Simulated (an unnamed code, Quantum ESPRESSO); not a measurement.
# Work function of Na(100), 5 layers, one monolayer of Ti on hollow sites, part 6 of 7

How much energy does it take to lift an electron out of Na(100), 5 layers, one monolayer of Ti on hollow sites, and how far do the settings matter?

Quantum ESPRESSO 7.5; plane-wave DFT, PBE, GBRV ultrasoft pseudopotentials; geometry and cross-check by the unnamed code with PAW datasets.

So far. Step 11 (Self-consistent run: PBEsol, GBRV ultrasoft): The upper face goes from 3.351 eV (PBE, GBRV) to 3.388 eV, a change of +0.037 eV. Step 12 (Self-consistent run: LDA, PseudoDojo norm-conserving): The upper face goes from 3.351 eV (PBE, GBRV) to 3.527 eV, a change of +0.176 eV.

### 13. Self-consistent run: rev-vdW-DF2, GBRV ultrasoft

Level of this step: plane-wave DFT, rev-vdW-DF2, GBRV ultrasoft pseudopotentials made under PBE (Quantum ESPRESSO 7.5). input_dft overrides the functional of the files.

File gbrv-vdw-df2-b86r.in:

```
&control
  prefix = 'gbrv-vdw-df2-b86r'
  outdir = './out'
  pseudo_dir = './pseudo'
  calculation = 'scf'
  tprnfor = .true.
/
&system
  ibrav = 0
  nat = 6
  ntyp = 2
  ecutwfc = 40
  ecutrho = 200
  input_dft = 'vdw-df2-b86r'
  occupations = 'smearing'
  smearing = 'mv'
  degauss = 0.02
  assume_isolated = 'esm'
  esm_bc = 'bc1'
/
&electrons
  conv_thr = 1e-07
  mixing_beta = 0.4
  electron_maxstep = 120
  mixing_mode = 'local-TF'
/
ATOMIC_SPECIES
  Na  22.9898  na_pbe_v1.5.uspp.F.UPF
  Ti  47.8670  ti_pbe_v1.4.uspp.F.UPF
CELL_PARAMETERS angstrom
  4.23000000000000 0.00000000000000 0.00000000000000
  0.00000000000000 4.23000000000000 0.00000000000000
  0.00000000000000 0.00000000000000 27.46000000000000
ATOMIC_POSITIONS crystal
  Na  0.000000000000 0.000000000000 -0.178321169726
  Na  0.500000000000 0.500000000000 -0.101300048126
  Na  0.000000000000 0.000000000000 -0.024278926526
  Na  0.500000000000 0.500000000000 0.055143363266
  Na  0.000000000000 0.000000000000 0.125460640738
  Ti  0.500000000000 0.500000000000 0.178321169726
K_POINTS automatic
  6 6 1 0 0 0
```

Command:

```bash
OMP_NUM_THREADS=1 mpirun -n 4 pw.x -nk 2 -in gbrv-vdw-df2-b86r.in > gbrv-vdw-df2-b86r.out
```

Output:

```text
[banner, memory and clock lines left out]
Program PWSCF v.7.5 starts
[citation notice left out]

[...]
Message from routine setup:
[...]
bravais-lattice index     =            0
     lattice parameter (alat)  =       7.9935  a.u.
     unit-cell volume          =    3315.7202 (a.u.)^3
     number of atoms/cell      =            6
     number of atomic types    =            2
     number of electrons       =        57.00
     number of Kohn-Sham states=           35
     kinetic-energy cutoff     =      40.0000  Ry
     charge density cutoff     =     200.0000  Ry
     scf convergence threshold =      1.0E-07
     mixing beta               =       0.4000
     number of iterations used =            8  local-TF  mixing
     Exchange-correlation= VDW-DF2-B86R
                           (   1   4  26   0   2   0   0)

     Effective Screening Medium Method
     Boundary Conditions: Vacuum-Slab-Vacuum
     total charge in unit cell        =   0.0000
     grid points for fit at edges     =        4

[...]
PseudoPot. # 1 for Na read from file:
     ./pseudo/na_pbe_v1.5.uspp.F.UPF
     Pseudo is Ultrasoft, Zval =  9.0
     Generated by new atomic code, or converted to UPF format
     Using radial grid of  819 points,  5 beta functions with:
                l(1) =   0
                l(2) =   0
                l(3) =   1
                l(4) =   1
                l(5) =   2
     Q(r) pseudized with  8 coefficients,  rinner =    1.250   1.250   1.250
                                                       1.250   1.250

     PseudoPot. # 2 for Ti read from file:
     ./pseudo/ti_pbe_v1.4.uspp.F.UPF
     Pseudo is Ultrasoft + core correction, Zval = 12.0
     Generated by new atomic code, or converted to UPF format
     Using radial grid of  851 points,  6 beta functions with:
                l(1) =   0
                l(2) =   0
                l(3) =   1
                l(4) =   1
                l(5) =   2
                l(6) =   2
     Q(r) pseudized with  6 coefficients,  rinner =    1.000   1.000   1.000
                                                       1.000   1.000

     atomic species   valence    mass     pseudopotential
     Na                9.00    22.98980     Na( 1.00)
     Ti               12.00    47.86700     Ti( 1.00)

      8 Sym. Ops. (no inversion) found

[...]
number of k points=    10  Marzari-Vanderbilt smearing, width (Ry)=  0.0200
[...]
Dense  grid:   158133 G-vectors     FFT dimensions: (  36,  36, 240)

     Smooth grid:   113085 G-vectors     FFT dimensions: (  36,  36, 216)

     Initial potential from superposition of free atoms

     starting charge      55.9685, renormalised to      57.0000

     negative rho (up, down):  5.014E-03 0.000E+00

     %%%%%%%%%%%%%%%%%%%%%%%%%%%%%%%%%%%%%%%%%%%%%%%%%%%%%%%%%%%%%%%%%%%%%%%%
     %                                                                      %
     % You are using vdW-DF, which was implemented by the Thonhauser group. %
     % possible and the two reviews that describe the various versions:     %
     %                                                                      %
     %                                                                      %
     % If you are calculating stress with vdW-DF, please also cite:         %
     %                                                                      %
     %                                                                      %
     %%%%%%%%%%%%%%%%%%%%%%%%%%%%%%%%%%%%%%%%%%%%%%%%%%%%%%%%%%%%%%%%%%%%%%%%

     %%%%%%%%%%%%%%%%%%%%%%%%%%%%%%%%%%%%%%%%%%%%%%%%%%%%%%%%%%%%%%%%%%%%%%%%
     %                                                                      %
     %  vdW-DF NEWS:                                                        %
     %                                                                      %
     %  * vdW-DF3 is now available. DOI: 10.1021/acs.jctc.0c00471           %
     %    use with input_dft = 'vdW-DF3-opt1' or 'vdW-DF3-opt2'             %
     %                                                                      %
     %  * Unscreened and range-separated hybrid vdW-DF-cx functionals       %
     %    DOI: 10.1063/1.4986522 and 10.1088/1361-648X/ac2ad2               %
     %    use with input_dft = 'vdW-DF-cx0'    and 'vdW-DF-ahcx'            %
     %  * Unscreened and range-separated hybrid vdW-DF2-b86r functionals    %
     %    DOI: 10.1063/1.4986522 and DOI: 10.1103/PhysRevX.12.041003        %
     %    use with input_dft = 'vdW-DF2-br0' and 'vdW-DF2-ahbr'             %
     %                                                                      %
     %%%%%%%%%%%%%%%%%%%%%%%%%%%%%%%%%%%%%%%%%%%%%%%%%%%%%%%%%%%%%%%%%%%%%%%%

     Starting wfcs are   35 randomized atomic wfcs

     Self-consistent Calculation

     iteration #  1     ecut=    40.00 Ry     beta= 0.40
     Davidson diagonalization with overlap
     c_bands:  2 eigenvalues not converged
     c_bands:  1 eigenvalues not converged
     c_bands:  2 eigenvalues not converged
     c_bands:  5 eigenvalues not converged
     c_bands:  5 eigenvalues not converged
     ethr =  1.00E-02,  avg # of iterations = 31.8

     negative rho (up, down):  3.893E-01 0.000E+00

     total energy              =    -538.80599764 Ry
     estimated scf accuracy    <     793.50066766 Ry

     iteration #  2     ecut=    40.00 Ry     beta= 0.40
[...]
c_bands:  2 eigenvalues not converged
     c_bands:  3 eigenvalues not converged
     c_bands:  3 eigenvalues not converged
[...]
negative rho (up, down):  3.642E-01 0.000E+00

[...]
total energy              =    -596.97169590 Ry
     estimated scf accuracy    <      21.18061058 Ry

     iteration #  3     ecut=    40.00 Ry     beta= 0.40
[...]
negative rho (up, down):  5.792E-01 0.000E+00

[...]
total energy              =    -594.09038179 Ry
     estimated scf accuracy    <      18.49685569 Ry

     iteration #  4     ecut=    40.00 Ry     beta= 0.40
[...]
negative rho (up, down):  5.425E-01 0.000E+00

[...]
total energy              =    -594.60321866 Ry
     estimated scf accuracy    <      19.29086107 Ry

     iteration #  5     ecut=    40.00 Ry     beta= 0.40
[...]
negative rho (up, down):  5.666E-01 0.000E+00

[...]
total energy              =    -594.46991579 Ry
     estimated scf accuracy    <      14.61209242 Ry

     iteration #  6     ecut=    40.00 Ry     beta= 0.40
[...]
negative rho (up, down):  4.701E-01 0.000E+00

[...]
total energy              =    -593.03547236 Ry
     estimated scf accuracy    <      14.48811129 Ry

[...]
iteration # 46     ecut=    40.00 Ry     beta= 0.40
[...]
negative rho (up, down):  3.057E-03 0.000E+00

[...]
total energy              =    -595.62427991 Ry
     estimated scf accuracy    <       0.00000254 Ry

     iteration # 47     ecut=    40.00 Ry     beta= 0.40
[...]
negative rho (up, down):  3.156E-03 0.000E+00

[...]
total energy              =    -595.62425878 Ry
     estimated scf accuracy    <       0.00000124 Ry

     iteration # 48     ecut=    40.00 Ry     beta= 0.40
[...]
negative rho (up, down):  3.163E-03 0.000E+00

[...]
total energy              =    -595.62424784 Ry
     estimated scf accuracy    <       0.00000062 Ry

     iteration # 49     ecut=    40.00 Ry     beta= 0.40
[...]
negative rho (up, down):  3.172E-03 0.000E+00

[...]
End of self-consistent calculation

          k = 0.0000 0.0000 0.0000 ( 14013 PWs)   bands (ev):

   -60.7808 -56.6051 -56.2672 -56.2504 -56.0429 -55.3787 -37.1341 -37.0297
   -37.0297 -28.5433 -28.5299 -28.5299 -28.2080 -28.1994 -28.1994 -28.1837
   -28.1802 -28.1802 -27.9830 -27.9830 -27.9676 -27.3331 -27.3135 -27.3135
    -6.4119  -5.9021  -4.9801  -3.8589  -3.3552  -3.0638  -2.7207  -2.7204
    -2.6368  -2.4918  -1.6629

          k = 0.0000 0.1667 0.0000 ( 14118 PWs)   bands (ev):

   -60.7807 -56.6051 -56.2672 -56.2504 -56.0429 -55.3787 -37.1340 -37.0309
   -37.0296 -28.5432 -28.5310 -28.5297 -28.2082 -28.2012 -28.1988 -28.1830
   -28.1812 -28.1806 -27.9842 -27.9829 -27.9675 -27.3329 -27.3149 -27.3135
    -6.1703  -5.6615  -4.7450  -3.6709  -3.3110  -3.0522  -2.8369  -2.7118
    -2.5668  -2.3118  -1.4414

[...]
the Fermi energy is    -3.1407 ev

!    total energy              =    -595.62424640 Ry
     estimated scf accuracy    <       0.00000004 Ry
     smearing contrib. (-TS)   =      -0.00958830 Ry
     internal energy E=F+TS    =    -595.61465810 Ry

     The total energy is F=E-TS. E is the sum of the following terms:
     one-electron contribution =    4344.58781459 Ry
     hartree contribution      =   -2182.03419832 Ry
     xc contribution           =     -89.14354233 Ry
     ewald contribution        =   -2669.02473203 Ry

     convergence has been achieved in  49 iterations

     negative rho (up, down):  3.172E-03 0.000E+00

     Forces acting on atoms (cartesian axes, Ry/au):

     atom    1 type  1   force =     0.00000000    0.00000000    0.00081348
     atom    2 type  1   force =     0.00000000    0.00000000    0.00120822
     atom    3 type  1   force =     0.00000000    0.00000000   -0.00101535
     atom    4 type  1   force =     0.00000000    0.00000000   -0.00005829
     atom    5 type  1   force =     0.00000000    0.00000000    0.00049288
     atom    6 type  2   force =     0.00000000    0.00000000   -0.00070764

     Total force =     0.001975     Total SCF correction =     0.000768
     SCF correction compared to forces is large: reduce conv_thr to get better values

[...]
```

Hardware: 4 MPI ranks of Intel Xeon Platinum 8259CL at 2.50GHz (Skylake/Cascade Lake), shared host.

This step gave:

| Item | Value |
| --- | --- |
| free energy | -8103.8807 eV |
| Fermi energy | -3.141 eV |
| vacuum line at the lower end of the cell, over the Fermi level | 2.769 eV |
| vacuum line at the upper end of the cell, over the Fermi level | 3.512 eV |

The potential energy, planar mean oscillates, so the rows of the table below give means over windows of 2.12 Å about each position, cut where the curve ends. Its maxima inside the range that stand out by 2 % of the span (Å: eV): -4.9: 17.3, -2.8: 17.4, -0.7: 17.5, 1.5: 17.4, 3.4: 17.8. Its minima: -5.7: 0.914, -4.1: 0.624, -1.9: 0.701, 0.7: 0.685, 2.3: 0.788, 4.9: -7.08.

Electrostatic potential energy of an electron; zero at the Fermi level. Potential energy, planar mean against z; means over each step:

```csv
z (Å),"potential energy, planar mean (eV)"
-12.67,2.77
-10.55,2.77
-8.43,2.72
-6.31,2.58
-4.19,7.14
-2.07,7.21
0.05,6.96
2.17,8.39
4.29,2.10
6.41,1.79
8.53,3.48
10.65,3.51
12.77,3.51
```

The upper face goes from 3.351 eV (PBE, GBRV) to 3.512 eV, a change of +0.161 eV.

### 14. Ground state: no dipole correction

What happens without any correction? The same slab is run as a plain periodic cell.

Level of this step: plane-wave DFT, PBE, GBRV ultrasoft pseudopotentials (Quantum ESPRESSO 7.5).

File nodip.in:

```
&control
  prefix = 'nodip'
  outdir = './out'
  pseudo_dir = './pseudo'
  calculation = 'scf'
  tprnfor = .true.
/
&system
  ibrav = 0
  nat = 6
  ntyp = 2
  ecutwfc = 40
  ecutrho = 200
  occupations = 'smearing'
  smearing = 'mv'
  degauss = 0.02
/
&electrons
  conv_thr = 1e-07
  mixing_beta = 0.4
  electron_maxstep = 120
  mixing_mode = 'local-TF'
/
ATOMIC_SPECIES
  Na  22.9898  na_pbe_v1.5.uspp.F.UPF
  Ti  47.8670  ti_pbe_v1.4.uspp.F.UPF
CELL_PARAMETERS angstrom
  4.23000000000000 0.00000000000000 0.00000000000000
  0.00000000000000 4.23000000000000 0.00000000000000
  0.00000000000000 0.00000000000000 27.46000000000000
ATOMIC_POSITIONS crystal
  Na  0.000000000000 0.000000000000 0.302257829600
  Na  0.500000000000 0.500000000000 0.379278951200
  Na  0.000000000000 0.000000000000 0.456300072800
  Na  0.500000000000 0.500000000000 0.535722362592
  Na  0.000000000000 0.000000000000 0.606039640064
  Ti  0.500000000000 0.500000000000 0.658900169052
K_POINTS automatic
  6 6 1 0 0 0
```

Command:

```bash
OMP_NUM_THREADS=1 mpirun -n 4 pw.x -nk 2 -in nodip.in > nodip.out
```

Output:

```text
[banner, memory and clock lines left out]
Program PWSCF v.7.5 starts
[citation notice left out]

[...]
Message from routine setup:
[...]
bravais-lattice index     =            0
     lattice parameter (alat)  =       7.9935  a.u.
     unit-cell volume          =    3315.7202 (a.u.)^3
     number of atoms/cell      =            6
     number of atomic types    =            2
     number of electrons       =        57.00
     number of Kohn-Sham states=           35
     kinetic-energy cutoff     =      40.0000  Ry
     charge density cutoff     =     200.0000  Ry
     scf convergence threshold =      1.0E-07
     mixing beta               =       0.4000
     number of iterations used =            8  local-TF  mixing
     Exchange-correlation=  SLA  PW   PBX  PBC
                           (   1   4   3   4   0   0   0)

[...]
PseudoPot. # 1 for Na read from file:
     ./pseudo/na_pbe_v1.5.uspp.F.UPF
     Pseudo is Ultrasoft, Zval =  9.0
     Generated by new atomic code, or converted to UPF format
     Using radial grid of  819 points,  5 beta functions with:
                l(1) =   0
                l(2) =   0
                l(3) =   1
                l(4) =   1
                l(5) =   2
     Q(r) pseudized with  8 coefficients,  rinner =    1.250   1.250   1.250
                                                       1.250   1.250

     PseudoPot. # 2 for Ti read from file:
     ./pseudo/ti_pbe_v1.4.uspp.F.UPF
     Pseudo is Ultrasoft + core correction, Zval = 12.0
     Generated by new atomic code, or converted to UPF format
     Using radial grid of  851 points,  6 beta functions with:
                l(1) =   0
                l(2) =   0
                l(3) =   1
                l(4) =   1
                l(5) =   2
                l(6) =   2
     Q(r) pseudized with  6 coefficients,  rinner =    1.000   1.000   1.000
                                                       1.000   1.000

     atomic species   valence    mass     pseudopotential
     Na                9.00    22.98980     Na( 1.00)
     Ti               12.00    47.86700     Ti( 1.00)

      8 Sym. Ops. (no inversion) found

[...]
number of k points=    10  Marzari-Vanderbilt smearing, width (Ry)=  0.0200
[...]
Dense  grid:   158133 G-vectors     FFT dimensions: (  36,  36, 240)

     Smooth grid:   113085 G-vectors     FFT dimensions: (  36,  36, 216)

     Initial potential from superposition of free atoms

     starting charge      55.9685, renormalised to      57.0000

     negative rho (up, down):  5.127E-03 0.000E+00
     Starting wfcs are   35 randomized atomic wfcs

     Self-consistent Calculation

     iteration #  1     ecut=    40.00 Ry     beta= 0.40
     Davidson diagonalization with overlap
     ethr =  1.00E-02,  avg # of iterations =  8.5

     negative rho (up, down):  3.724E-02 0.000E+00

     total energy              =    -594.48981482 Ry
     estimated scf accuracy    <     167.30557677 Ry

     iteration #  2     ecut=    40.00 Ry     beta= 0.40
[...]
negative rho (up, down):  1.552E-01 0.000E+00

[...]
total energy              =    -599.40943813 Ry
     estimated scf accuracy    <      27.72630198 Ry

     iteration #  3     ecut=    40.00 Ry     beta= 0.40
[...]
negative rho (up, down):  3.953E-01 0.000E+00

[...]
total energy              =    -596.66076142 Ry
     estimated scf accuracy    <      24.13638241 Ry

     iteration #  4     ecut=    40.00 Ry     beta= 0.40
[...]
negative rho (up, down):  4.062E-01 0.000E+00

[...]
total energy              =    -596.77290581 Ry
     estimated scf accuracy    <      15.46865106 Ry

     iteration #  5     ecut=    40.00 Ry     beta= 0.40
[...]
negative rho (up, down):  3.069E-01 0.000E+00

[...]
total energy              =    -596.74406981 Ry
     estimated scf accuracy    <      10.05688074 Ry

     iteration #  6     ecut=    40.00 Ry     beta= 0.40
[...]
negative rho (up, down):  3.206E-01 0.000E+00

[...]
total energy              =    -596.14442282 Ry
     estimated scf accuracy    <      30.56457262 Ry

[...]
iteration # 44     ecut=    40.00 Ry     beta= 0.40
[...]
negative rho (up, down):  3.445E-03 0.000E+00

[...]
total energy              =    -595.65955517 Ry
     estimated scf accuracy    <       0.00000111 Ry

     iteration # 45     ecut=    40.00 Ry     beta= 0.40
[...]
negative rho (up, down):  3.429E-03 0.000E+00

[...]
total energy              =    -595.65955525 Ry
     estimated scf accuracy    <       0.00000048 Ry

     iteration # 46     ecut=    40.00 Ry     beta= 0.40
[...]
negative rho (up, down):  3.488E-03 0.000E+00

[...]
total energy              =    -595.65955512 Ry
     estimated scf accuracy    <       0.00000042 Ry

     iteration # 47     ecut=    40.00 Ry     beta= 0.40
[...]
negative rho (up, down):  3.490E-03 0.000E+00

[...]
End of self-consistent calculation

          k = 0.0000 0.0000 0.0000 ( 14013 PWs)   bands (ev):

   -58.3952 -54.0505 -53.7058 -53.6595 -53.4737 -52.7501 -34.7248 -34.6139
   -34.6139 -25.9773 -25.9619 -25.9619 -25.6327 -25.6234 -25.6234 -25.5807
   -25.5777 -25.5777 -25.4004 -25.4004 -25.3855 -24.6911 -24.6722 -24.6722
    -3.9027  -3.3906  -2.4675  -1.3468  -0.8279  -0.5255  -0.2162  -0.2162
    -0.0786   0.0168   1.1109

          k = 0.0000 0.1667 0.0000 ( 14118 PWs)   bands (ev):

   -58.3951 -54.0505 -53.7058 -53.6595 -53.4737 -52.7501 -34.7247 -34.6151
   -34.6138 -25.9773 -25.9630 -25.9618 -25.6327 -25.6249 -25.6231 -25.5803
   -25.5788 -25.5778 -25.4016 -25.4003 -25.3854 -24.6909 -24.6736 -24.6721
    -3.6612  -3.1503  -2.2326  -1.1602  -0.7864  -0.5218  -0.3197  -0.2075
    -0.0582   0.2434   1.3080

[...]
the Fermi energy is    -0.6294 ev

!    total energy              =    -595.65955522 Ry
     estimated scf accuracy    <       0.00000003 Ry
     smearing contrib. (-TS)   =      -0.00947950 Ry
     internal energy E=F+TS    =    -595.65007572 Ry

     The total energy is F=E-TS. E is the sum of the following terms:
     one-electron contribution =   -2258.08896273 Ry
     hartree contribution      =    1124.90425251 Ry
     xc contribution           =     -89.30921921 Ry
     ewald contribution        =     626.84385372 Ry

     convergence has been achieved in  47 iterations

     negative rho (up, down):  3.490E-03 0.000E+00

     Forces acting on atoms (cartesian axes, Ry/au):

     atom    1 type  1   force =     0.00000000    0.00000000    0.00050450
     atom    2 type  1   force =     0.00000000    0.00000000    0.00089585
     atom    3 type  1   force =     0.00000000    0.00000000   -0.00164238
     atom    4 type  1   force =     0.00000000    0.00000000   -0.00014414
     atom    5 type  1   force =     0.00000000    0.00000000    0.00023647
     atom    6 type  2   force =     0.00000000    0.00000000    0.00014971

     Total force =     0.001963     Total SCF correction =     0.000371
     SCF correction compared to forces is large: reduce conv_thr to get better values

[...]
```

Hardware: 4 MPI ranks.

### 15. Electrostatic potential

File nodip.pot.in:

```
&inputpp
  prefix = 'nodip'
  outdir = './out'
  filplot = 'nodip.pot.dat'
  plot_num = 11
/
```

Command:

```bash
OMP_NUM_THREADS=1 mpirun -n 4 pp.x -in nodip.pot.in > nodip.pot.out
```

The potential energy, planar mean oscillates, so the rows of the table below give means over windows of 2.12 Å about each position, cut where the curve ends. Its maxima inside the range that stand out by 2 % of the span (Å: eV): 8.4: 17.2, 10.4: 17.5, 12.6: 17.4, 14.8: 17.4, 16.6: 17.8. Its minima: 7.6: 0.891, 9.2: 0.657, 11.2: 0.663, 13.8: 0.702, 15.6: 0.804, 18.1: -7.14.

Electrostatic potential energy of an electron; zero at the Fermi level. Table of potential energy, planar mean by z; means over each step:

```csv
z (Å),"potential energy, planar mean (eV)"
1.06,2.91
3.18,2.80
5.30,2.61
7.42,5.84
9.54,7.19
11.66,7.24
13.78,6.73
15.90,8.63
18.02,-2.22
20.14,2.76
22.26,3.23
24.38,3.13
26.50,3.02
```

The vacuum now slopes by 52 meV/Å: the images' field stands in it, and it also polarises the slab.

(Part 6 of 7 ends here.)

[Logs are printed without paths, hosts, clocks, repeated set-up lines and the standing remarks that a program may print on its own settings, such as how far it seeks lower states.]

[Hosts, paths, dates, database ids (printed as entryN), source tags and the programs' standing remarks are cut or masked in the printed files.]

[Maps of the electrostatic potential energy from the unnamed code leave out the sawtooth potential of an applied field or a dipole correction, so their vacuum need not be flat; planar profiles and work functions include it.]
